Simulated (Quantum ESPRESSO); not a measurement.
**FeClO: orders under biaxial strain**

Aim: follow moments and order energies of FeClO with biaxial strain.

Calculated with Quantum ESPRESSO 7.5; PBE with U = 4.5 eV on Fe d (ortho-atomic projectors); plane waves with GBRV 1.5 PBE potentials, no spin-orbit coupling.

## (1) The starting structure

Symmetry: Pmmn, No. 59, orthorhombic system. Conventional cell: a = 3.302 Å, b = 3.780 Å, c = 7.917 Å, α = 90.00°, β = 90.00°, γ = 90.00°. Fe has 4 O at 1.96 to 2.10 Å and 2 Cl at 2.37 Å nearest. Cl has 2 Fe at 2.37 Å nearest. Nearest to O lie 4 Fe at 1.96 to 2.10 Å. Farther neighbours and most contacts between anions are not listed.

The cell comes from the Crystallography Open Database.

## (2) Biaxial 0.96, ferro ++

Lengths in the Cartesian xy plane scale by the factor; z is kept. Atoms keep their fractional places. Seeded atoms are those given a starting moment.

Contents of pw.in:

```
&CONTROL
  calculation = 'scf'
  prefix = 'pwscf'
  outdir = './tmp'
  pseudo_dir = './pseudo'
  disk_io = 'nowf'
  tprnfor = .true.
  tstress = .true.
/
&SYSTEM
  ibrav = 0
  nat = 6
  ntyp = 3
  ecutwfc = 40
  ecutrho = 280
  nbnd = 43
  occupations = 'smearing'
  smearing = 'fd'
  degauss = 0.00367493
  nspin = 2
  starting_magnetization(1) = 0.25
  starting_magnetization(2) = 0
  starting_magnetization(3) = 0
/
&ELECTRONS
  conv_thr = 1.2d-08
  electron_maxstep = 150
  mixing_beta = 0.3
/
ATOMIC_SPECIES
Fe     55.8450 fe_pbe_v1.5.uspp.F.UPF
Cl     35.4500 cl_pbe_v1.4.uspp.F.UPF
O      15.9990 o_pbe_v1.2.uspp.F.UPF
CELL_PARAMETERS angstrom
   3.1699200000    0.0000000000    0.0000000000
   0.0000000000    3.6288000000    0.0000000000
   0.0000000000    0.0000000000    7.9170000000
ATOMIC_POSITIONS crystal
Fe      0.5000000000    0.0000000000    0.1156800000
Fe      0.0000000000    0.5000000000    0.8843200000
Cl      0.0000000000    0.0000000000    0.3300300000
Cl      0.5000000000    0.5000000000    0.6699700000
O       0.0000000000    0.0000000000    0.9516800000
O       0.5000000000    0.5000000000    0.0483200000
K_POINTS automatic
6 6 6 0 0 0
HUBBARD {ortho-atomic}
U Fe-3d 4.5000
```

Started as:

```console
$ OMP_NUM_THREADS=1 mpirun -n 2 pw.x -nk 2 -in pw.in > pw.out
```

Log:

```text
Program PWSCF v.7.5 starts

     Message from routine setup:
     using ibrav=0 with symmetry is DISCOURAGED, use correct ibrav instead

     K-points division:     npool     =       2
     Subspace diagonalization in iterative solution of the eigenvalue problem:

     bravais-lattice index     =            0
     lattice parameter (alat)  =       5.9903  a.u.
     unit-cell volume          =     614.5661 (a.u.)^3
     number of atoms/cell      =            6
     number of atomic types    =            3
     number of electrons       =        58.00
     number of Kohn-Sham states=           43
     kinetic-energy cutoff     =      40.0000  Ry
     charge density cutoff     =     280.0000  Ry
     scf convergence threshold =      1.2E-08
     mixing beta               =       0.3000
     number of iterations used =            8  plain     mixing
     Exchange-correlation= SLA  PW   PBE  PBE
                           (   1   4   3   4   0   0   0)
     Hubbard projectors: ortho-atomic
     Hubbard parameters of DFT+U (Dudarev formulation) in eV:
     U(Fe-3d) =  4.5000

     Internal variables: lda_plus_u =T, lda_plus_u_kind = 0

     Internal variables: orbital_resolved =F, hub_pot_fix =F, apply_U = F

     celldm(1)=   5.990281  celldm(2)=   0.000000  celldm(3)=   0.000000
     celldm(4)=   0.000000  celldm(5)=   0.000000  celldm(6)=   0.000000

     crystal axes: (cart. coord. in units of alat)
               a(1) = (   1.000000   0.000000   0.000000 )
               a(2) = (   0.000000   1.144761   0.000000 )
               a(3) = (   0.000000   0.000000   2.497539 )

     reciprocal axes: (cart. coord. in units 2 pi/alat)
               b(1) = (  1.000000  0.000000  0.000000 )
               b(2) = (  0.000000  0.873545  0.000000 )
               b(3) = (  0.000000  0.000000  0.400394 )

     PseudoPot. # 1 for Fe read from file:
     fe_pbe_v1.5.uspp.F.UPF
     Pseudo is Ultrasoft + core correction, Zval = 16.0

     PseudoPot. # 2 for Cl read from file:
     cl_pbe_v1.4.uspp.F.UPF
     Pseudo is Ultrasoft + core correction, Zval =  7.0

     PseudoPot. # 3 for O  read from file:
     o_pbe_v1.2.uspp.F.UPF
     Pseudo is Ultrasoft + core correction, Zval =  6.0

     atomic species   valence    mass     pseudopotential
     Fe               16.00    55.84500     Fe( 1.00)
     Cl                7.00    35.45000     Cl( 1.00)
     O                 6.00    15.99900     O ( 1.00)

     Starting magnetic structure
     atomic species   magnetization
     Fe              0.250
     Cl              0.000
     O               0.000

      8 Sym. Ops., with inversion, found ( 4 have fractional translation)

   Cartesian axes

     site n.     atom                  positions (alat units)
         1        Fe     tau(   1) = (   0.5000000   0.0000000   0.2889154  )
         2        Fe     tau(   2) = (   0.0000000   0.5723804   2.2086240  )
         3        Cl     tau(   3) = (   0.0000000   0.0000000   0.8242629  )
         4        Cl     tau(   4) = (   0.5000000   0.5723804   1.6732765  )
         5        O      tau(   5) = (   0.0000000   0.0000000   2.3768583  )
         6        O      tau(   6) = (   0.5000000   0.5723804   0.1206811  )

     number of k points=    64  Fermi-Dirac smearing, width (Ry)=  0.0037
                       cart. coord. in units 2pi/alat
        k(    1) = (   0.0000000   0.0000000   0.0000000), wk =   0.0046296
        k(    2) = (   0.0000000   0.0000000   0.0667323), wk =   0.0092593
        k(    3) = (   0.0000000   0.0000000   0.1334647), wk =   0.0092593
        k(    4) = (   0.0000000   0.0000000  -0.2001970), wk =   0.0046296
        k(    5) = (   0.0000000   0.1455908   0.0000000), wk =   0.0092593
        [... 59 further k-points ...]

     Dense  grid:    48565 G-vectors     FFT dimensions: (  32,  40,  80)

     Smooth grid:    21019 G-vectors     FFT dimensions: (  30,  30,  64)

     Check: negative core charge=   -0.000026
     Generating pointlists ...
     new r_m :   0.2461 (alat units)  1.4742 (a.u.) for type    1
     new r_m :   0.3022 (alat units)  1.8101 (a.u.) for type    2
     new r_m :   0.2461 (alat units)  1.4742 (a.u.) for type    3

     Initial potential from superposition of free atoms

     starting charge      56.0000, renormalised to      58.0000

     negative rho (up, down):  1.536E-02 1.549E-02

     STARTING HUBBARD OCCUPATIONS:

     =================== HUBBARD OCCUPATIONS ===================
     ------------------------ ATOM    1 ------------------------
     Tr[ns(  1)] (up, down, total) =   5.00000  0.00000  5.00000
     Atomic magnetic moment for atom   1 =   5.00000
     [... lines left out ...]
     ------------------------ ATOM    2 ------------------------
     Tr[ns(  2)] (up, down, total) =   5.00000  0.00000  5.00000
     Atomic magnetic moment for atom   2 =   5.00000
     [... lines left out ...]
     Number of occupied Hubbard levels =   10.0000

     Atomic wfc used for Hubbard projectors are orthogonalized

     Starting wfcs are   42 randomized atomic wfcs +    1 random wfcs

     Self-consistent Calculation

     iteration #  1     ecut=    40.00 Ry     beta= 0.30
     Davidson diagonalization with overlap
     ethr =  1.00E-02,  avg # of iterations =  5.6

     =================== HUBBARD OCCUPATIONS ===================
     ------------------------ ATOM    1 ------------------------
     Tr[ns(  1)] (up, down, total) =   4.94187  0.36117  5.30304
     Atomic magnetic moment for atom   1 =   4.58070
     [... lines left out ...]
     ------------------------ ATOM    2 ------------------------
     Tr[ns(  2)] (up, down, total) =   4.94187  0.36117  5.30304
     Atomic magnetic moment for atom   2 =   4.58070
     [... lines left out ...]
     Number of occupied Hubbard levels =   10.6061

     negative rho (up, down):  1.516E-02 1.505E-02

     total energy              =    -631.39661654 Ry
     estimated scf accuracy    <       1.59744489 Ry

     total magnetization       =    10.00 Bohr mag/cell
     absolute magnetization    =    10.00 Bohr mag/cell

     iteration #  2     ecut=    40.00 Ry     beta= 0.30
     Davidson diagonalization with overlap
     ethr =  2.75E-03,  avg # of iterations =  2.1

     negative rho (up, down):  1.504E-02 1.473E-02

     total energy              =    -631.70216280 Ry
     estimated scf accuracy    <       0.09650437 Ry

     total magnetization       =    10.00 Bohr mag/cell
     absolute magnetization    =    10.00 Bohr mag/cell

     [... further iterations left out ...]

     iteration # 11     ecut=    40.00 Ry     beta= 0.30
     Davidson diagonalization with overlap
     ethr =  5.85E-10,  avg # of iterations =  4.1

     negative rho (up, down):  1.482E-02 1.390E-02

     total energy              =    -631.73360096 Ry
     estimated scf accuracy    <       0.00000004 Ry

     total magnetization       =    10.00 Bohr mag/cell
     absolute magnetization    =    10.01 Bohr mag/cell

     iteration # 12     ecut=    40.00 Ry     beta= 0.30
     Davidson diagonalization with overlap
     ethr =  6.38E-11,  avg # of iterations =  2.0

     negative rho (up, down):  1.481E-02 1.389E-02

     Magnetic moment per site  (integrated on atomic sphere of radius R)
     atom   1 (R=0.246)  charge= 12.7434  magn=  3.8489
     atom   2 (R=0.246)  charge= 12.7434  magn=  3.8489
     atom   3 (R=0.302)  charge=  5.0631  magn=  0.2010
     atom   4 (R=0.302)  charge=  5.0631  magn=  0.2010
     atom   5 (R=0.246)  charge=  5.3364  magn=  0.3950
     atom   6 (R=0.246)  charge=  5.3364  magn=  0.3950

     End of self-consistent calculation

     =================== HUBBARD OCCUPATIONS ===================
     ------------------------ ATOM    1 ------------------------
     Tr[ns(  1)] (up, down, total) =   4.97823  0.74985  5.72808
     Atomic magnetic moment for atom   1 =   4.22837
     [... lines left out ...]
     ------------------------ ATOM    2 ------------------------
     Tr[ns(  2)] (up, down, total) =   4.97823  0.74985  5.72808
     Atomic magnetic moment for atom   2 =   4.22837
     [... lines left out ...]
     Number of occupied Hubbard levels =   11.4562

     Number of k-points >= 100: set verbosity='high' to print the bands.

     the Fermi energy is     7.6797 ev

!    total energy              =    -631.73360106 Ry
     estimated scf accuracy    <          4.5E-09 Ry
     smearing contrib. (-TS)   =      -0.00000002 Ry
     internal energy E=F+TS    =    -631.73360105 Ry

     The total energy is F=E-TS. E is the sum of the following terms:
     one-electron contribution =    -670.25959944 Ry
     hartree contribution      =     355.64190930 Ry
     xc contribution           =     -92.30587878 Ry
     ewald contribution        =    -225.01483818 Ry
     Hubbard energy            =       0.20480607 Ry

     total magnetization       =    10.00 Bohr mag/cell
     absolute magnetization    =    10.01 Bohr mag/cell

     convergence has been achieved in  12 iterations

     negative rho (up, down):  1.481E-02 1.389E-02

     Forces acting on atoms (cartesian axes, Ry/au):

     atom    1 type  1   force =     0.00000000    0.00000000    0.03357972
     atom    2 type  1   force =     0.00000000    0.00000000   -0.03357972
     atom    3 type  2   force =     0.00000000    0.00000000    0.03137817
     atom    4 type  2   force =     0.00000000    0.00000000   -0.03137817
     atom    5 type  3   force =     0.00000000    0.00000000   -0.00745500
     atom    6 type  3   force =     0.00000000    0.00000000    0.00745500

     Total force =     0.065845     Total SCF correction =     0.000362

     Computing stress (Cartesian axis) and pressure

     negative rho (up, down):  1.481E-02 1.389E-02
          total   stress  (Ry/bohr**3)                   (kbar)     P=      186.01
   0.00121792   0.00000000   0.00000000          179.16        0.00        0.00
   0.00000000   0.00169011   0.00000000            0.00      248.62        0.00
   0.00000000   0.00000000   0.00088530            0.00        0.00      130.23

=------------------------------------------------------------------------------=
   JOB DONE.
=------------------------------------------------------------------------------=
```

The job ended after 2.3 min (2 MPI ranks of AMD EPYC 7R43, shared host; peak memory 0.6 GiB; 4.6 min of CPU time).

Spin moment in the atom's sphere by atom:

```
atom  spin moment in the atom's sphere (μB)
 Fe1                                   3.85
 Fe2                                   3.85
 Cl3                                   0.20
 Cl4                                   0.20
  O5                                   0.40
  O6                                   0.40
```

Numbers from this step:

| Quantity | Value |
| --- | --- |
| smearing term TS | 2.22e-7 eV |
| pressure | 18.60 GPa |
| magnetization | 10 μB |
| absolute magnetization | 10.01 μB |
| final state | ferromagnetic |

## (3) Biaxial 0.96, antiferro +-

Edit pw.in of step 2 so:

```diff
@@ -12,6 +12,6 @@
   nat = 6
-  ntyp = 3
+  ntyp = 4
   ecutwfc = 40
   ecutrho = 280
-  nbnd = 43
+  nbnd = 39
   occupations = 'smearing'
@@ -21,4 +21,5 @@
   starting_magnetization(1) = 0.25
-  starting_magnetization(2) = 0
+  starting_magnetization(2) = -0.25
   starting_magnetization(3) = 0
+  starting_magnetization(4) = 0
 /
@@ -30,3 +31,4 @@
 ATOMIC_SPECIES
-Fe     55.8450 fe_pbe_v1.5.uspp.F.UPF
+Fe1    55.8450 fe_pbe_v1.5.uspp.F.UPF
+Fe2    55.8450 fe_pbe_v1.5.uspp.F.UPF
 Cl     35.4500 cl_pbe_v1.4.uspp.F.UPF
@@ -38,4 +40,4 @@
 ATOMIC_POSITIONS crystal
-Fe      0.5000000000    0.0000000000    0.1156800000
-Fe      0.0000000000    0.5000000000    0.8843200000
+Fe1     0.5000000000    0.0000000000    0.1156800000
+Fe2     0.0000000000    0.5000000000    0.8843200000
 Cl      0.0000000000    0.0000000000    0.3300300000
@@ -47,2 +49,3 @@
 HUBBARD {ortho-atomic}
-U Fe-3d 4.5000
+U Fe1-3d 4.5000
+U Fe2-3d 4.5000
```

Log:

```text
     [... lines left out ...]
Program PWSCF v.7.5 starts
     [... lines left out ...]
     number of atoms/cell      =            6
     [... lines left out ...]
     number of electrons       =        58.00
     number of Kohn-Sham states=           39
     kinetic-energy cutoff     =      40.0000  Ry
     charge density cutoff     =     280.0000  Ry
     scf convergence threshold =      1.2E-08
     [... lines left out ...]
      4 Sym. Ops. (no inversion) found
     [... lines left out ...]
     number of k points=    64  Fermi-Dirac smearing, width (Ry)=  0.0037
     [... lines left out ...]
     iteration # 13     ecut=    40.00 Ry     beta= 0.30
     [... lines left out ...]
     Magnetic moment per site  (integrated on atomic sphere of radius R)
     atom   1 (R=0.246)  charge= 12.7505  magn=  3.8118
     atom   2 (R=0.246)  charge= 12.7505  magn= -3.8118
     atom   3 (R=0.302)  charge=  5.0619  magn=  0.1772
     atom   4 (R=0.302)  charge=  5.0619  magn= -0.1772
     atom   5 (R=0.246)  charge=  5.3290  magn= -0.0185
     atom   6 (R=0.246)  charge=  5.3290  magn=  0.0185
     [... lines left out ...]
     Tr[ns(  1)] (up, down, total) =   4.97001  0.77412  5.74413
     [... lines left out ...]
     Tr[ns(  2)] (up, down, total) =   0.77413  4.97001  5.74414
     [... lines left out ...]
     the Fermi energy is     7.7288 ev
!    total energy              =    -631.74420183 Ry
     estimated scf accuracy    <          4.9E-09 Ry
     smearing contrib. (-TS)   =      -0.00000001 Ry
     [... lines left out ...]
     total magnetization       =     0.00 Bohr mag/cell
     absolute magnetization    =     9.15 Bohr mag/cell
     convergence has been achieved in  13 iterations
     [... lines left out ...]
     Total force =     0.076151     Total SCF correction =     0.000054
     [... lines left out ...]
          total   stress  (Ry/bohr**3)                   (kbar)     P=      178.00
     [... lines left out ...]
```

Run time: 2.1 min. Hardware: 2 MPI ranks; peak memory 0.57 GiB.

Spin moment in the atom's sphere by atom:

```
atom  spin moment in the atom's sphere (μB)
 Fe1                                   3.81
 Fe2                                  -3.81
 Cl3                                   0.18
 Cl4                                  -0.18
  O5                                  -0.02
  O6                                   0.02
```

Numbers from this step:

* smearing term TS: 9.63e-8 eV
* pressure: 17.80 GPa
* magnetization: 0 μB
* absolute magnetization: 9.146 μB
* final state: antiferromagnetic

## (4) Biaxial 0.96, no spin polarisation

Edit pw.in of step 3 so:

```diff
@@ -12,3 +12,3 @@
   nat = 6
-  ntyp = 4
+  ntyp = 3
   ecutwfc = 40
@@ -19,7 +19,2 @@
   degauss = 0.00367493
-  nspin = 2
-  starting_magnetization(1) = 0.25
-  starting_magnetization(2) = -0.25
-  starting_magnetization(3) = 0
-  starting_magnetization(4) = 0
 /
@@ -31,4 +26,3 @@
 ATOMIC_SPECIES
-Fe1    55.8450 fe_pbe_v1.5.uspp.F.UPF
-Fe2    55.8450 fe_pbe_v1.5.uspp.F.UPF
+Fe     55.8450 fe_pbe_v1.5.uspp.F.UPF
 Cl     35.4500 cl_pbe_v1.4.uspp.F.UPF
@@ -40,4 +34,4 @@
 ATOMIC_POSITIONS crystal
-Fe1     0.5000000000    0.0000000000    0.1156800000
-Fe2     0.0000000000    0.5000000000    0.8843200000
+Fe      0.5000000000    0.0000000000    0.1156800000
+Fe      0.0000000000    0.5000000000    0.8843200000
 Cl      0.0000000000    0.0000000000    0.3300300000
@@ -49,3 +43,2 @@
 HUBBARD {ortho-atomic}
-U Fe1-3d 4.5000
-U Fe2-3d 4.5000
+U Fe-3d 4.5000
```

Log:

```text
     [... lines left out ...]
Program PWSCF v.7.5 starts
     [... lines left out ...]
     number of atoms/cell      =            6
     [... lines left out ...]
     number of electrons       =        58.00
     number of Kohn-Sham states=           39
     kinetic-energy cutoff     =      40.0000  Ry
     charge density cutoff     =     280.0000  Ry
     scf convergence threshold =      1.2E-08
     [... lines left out ...]
      8 Sym. Ops., with inversion, found ( 4 have fractional translation)
     [... lines left out ...]
     number of k points=    64  Fermi-Dirac smearing, width (Ry)=  0.0037
     [... lines left out ...]
     iteration # 14     ecut=    40.00 Ry     beta= 0.30
     [... lines left out ...]
     Tr[ns(  1)] =   6.23386
     [... lines left out ...]
     Tr[ns(  2)] =   6.23386
     [... lines left out ...]
     the Fermi energy is     6.2203 ev
!    total energy              =    -631.43903319 Ry
     estimated scf accuracy    <          6.9E-09 Ry
     smearing contrib. (-TS)   =      -0.00276641 Ry
     [... lines left out ...]
     convergence has been achieved in  14 iterations
     [... lines left out ...]
     Total force =     0.101620     Total SCF correction =     0.000376
     [... lines left out ...]
          total   stress  (Ry/bohr**3)                   (kbar)     P=      -29.18
     [... lines left out ...]
```

The job ended after 73 s (2 MPI ranks; peak memory 0.44 GiB; 2.4 min of CPU time).

Numbers from this step:

```yaml
smearing_term_ts: 0.03764 eV
pressure: -2.918 GPa
final_state: non-magnetic (no spin polarisation)
```

[end of part 1 of 2]

[Logs and program files are shortened in this print: banners, set-up blocks, solver, clock and traceback lines can be left out without a mark of their own.]

[Logs are printed without paths, hosts, clocks, repeated set-up lines and the standing remarks that a program may print on its own settings, such as how far it seeks lower states.]

[Hosts, paths, dates, database ids (printed as entryN), source tags and the programs' standing remarks are cut or masked in the printed files.]

[Where a cell is said to come from a database of computed structures, the database is the Materials Project.]
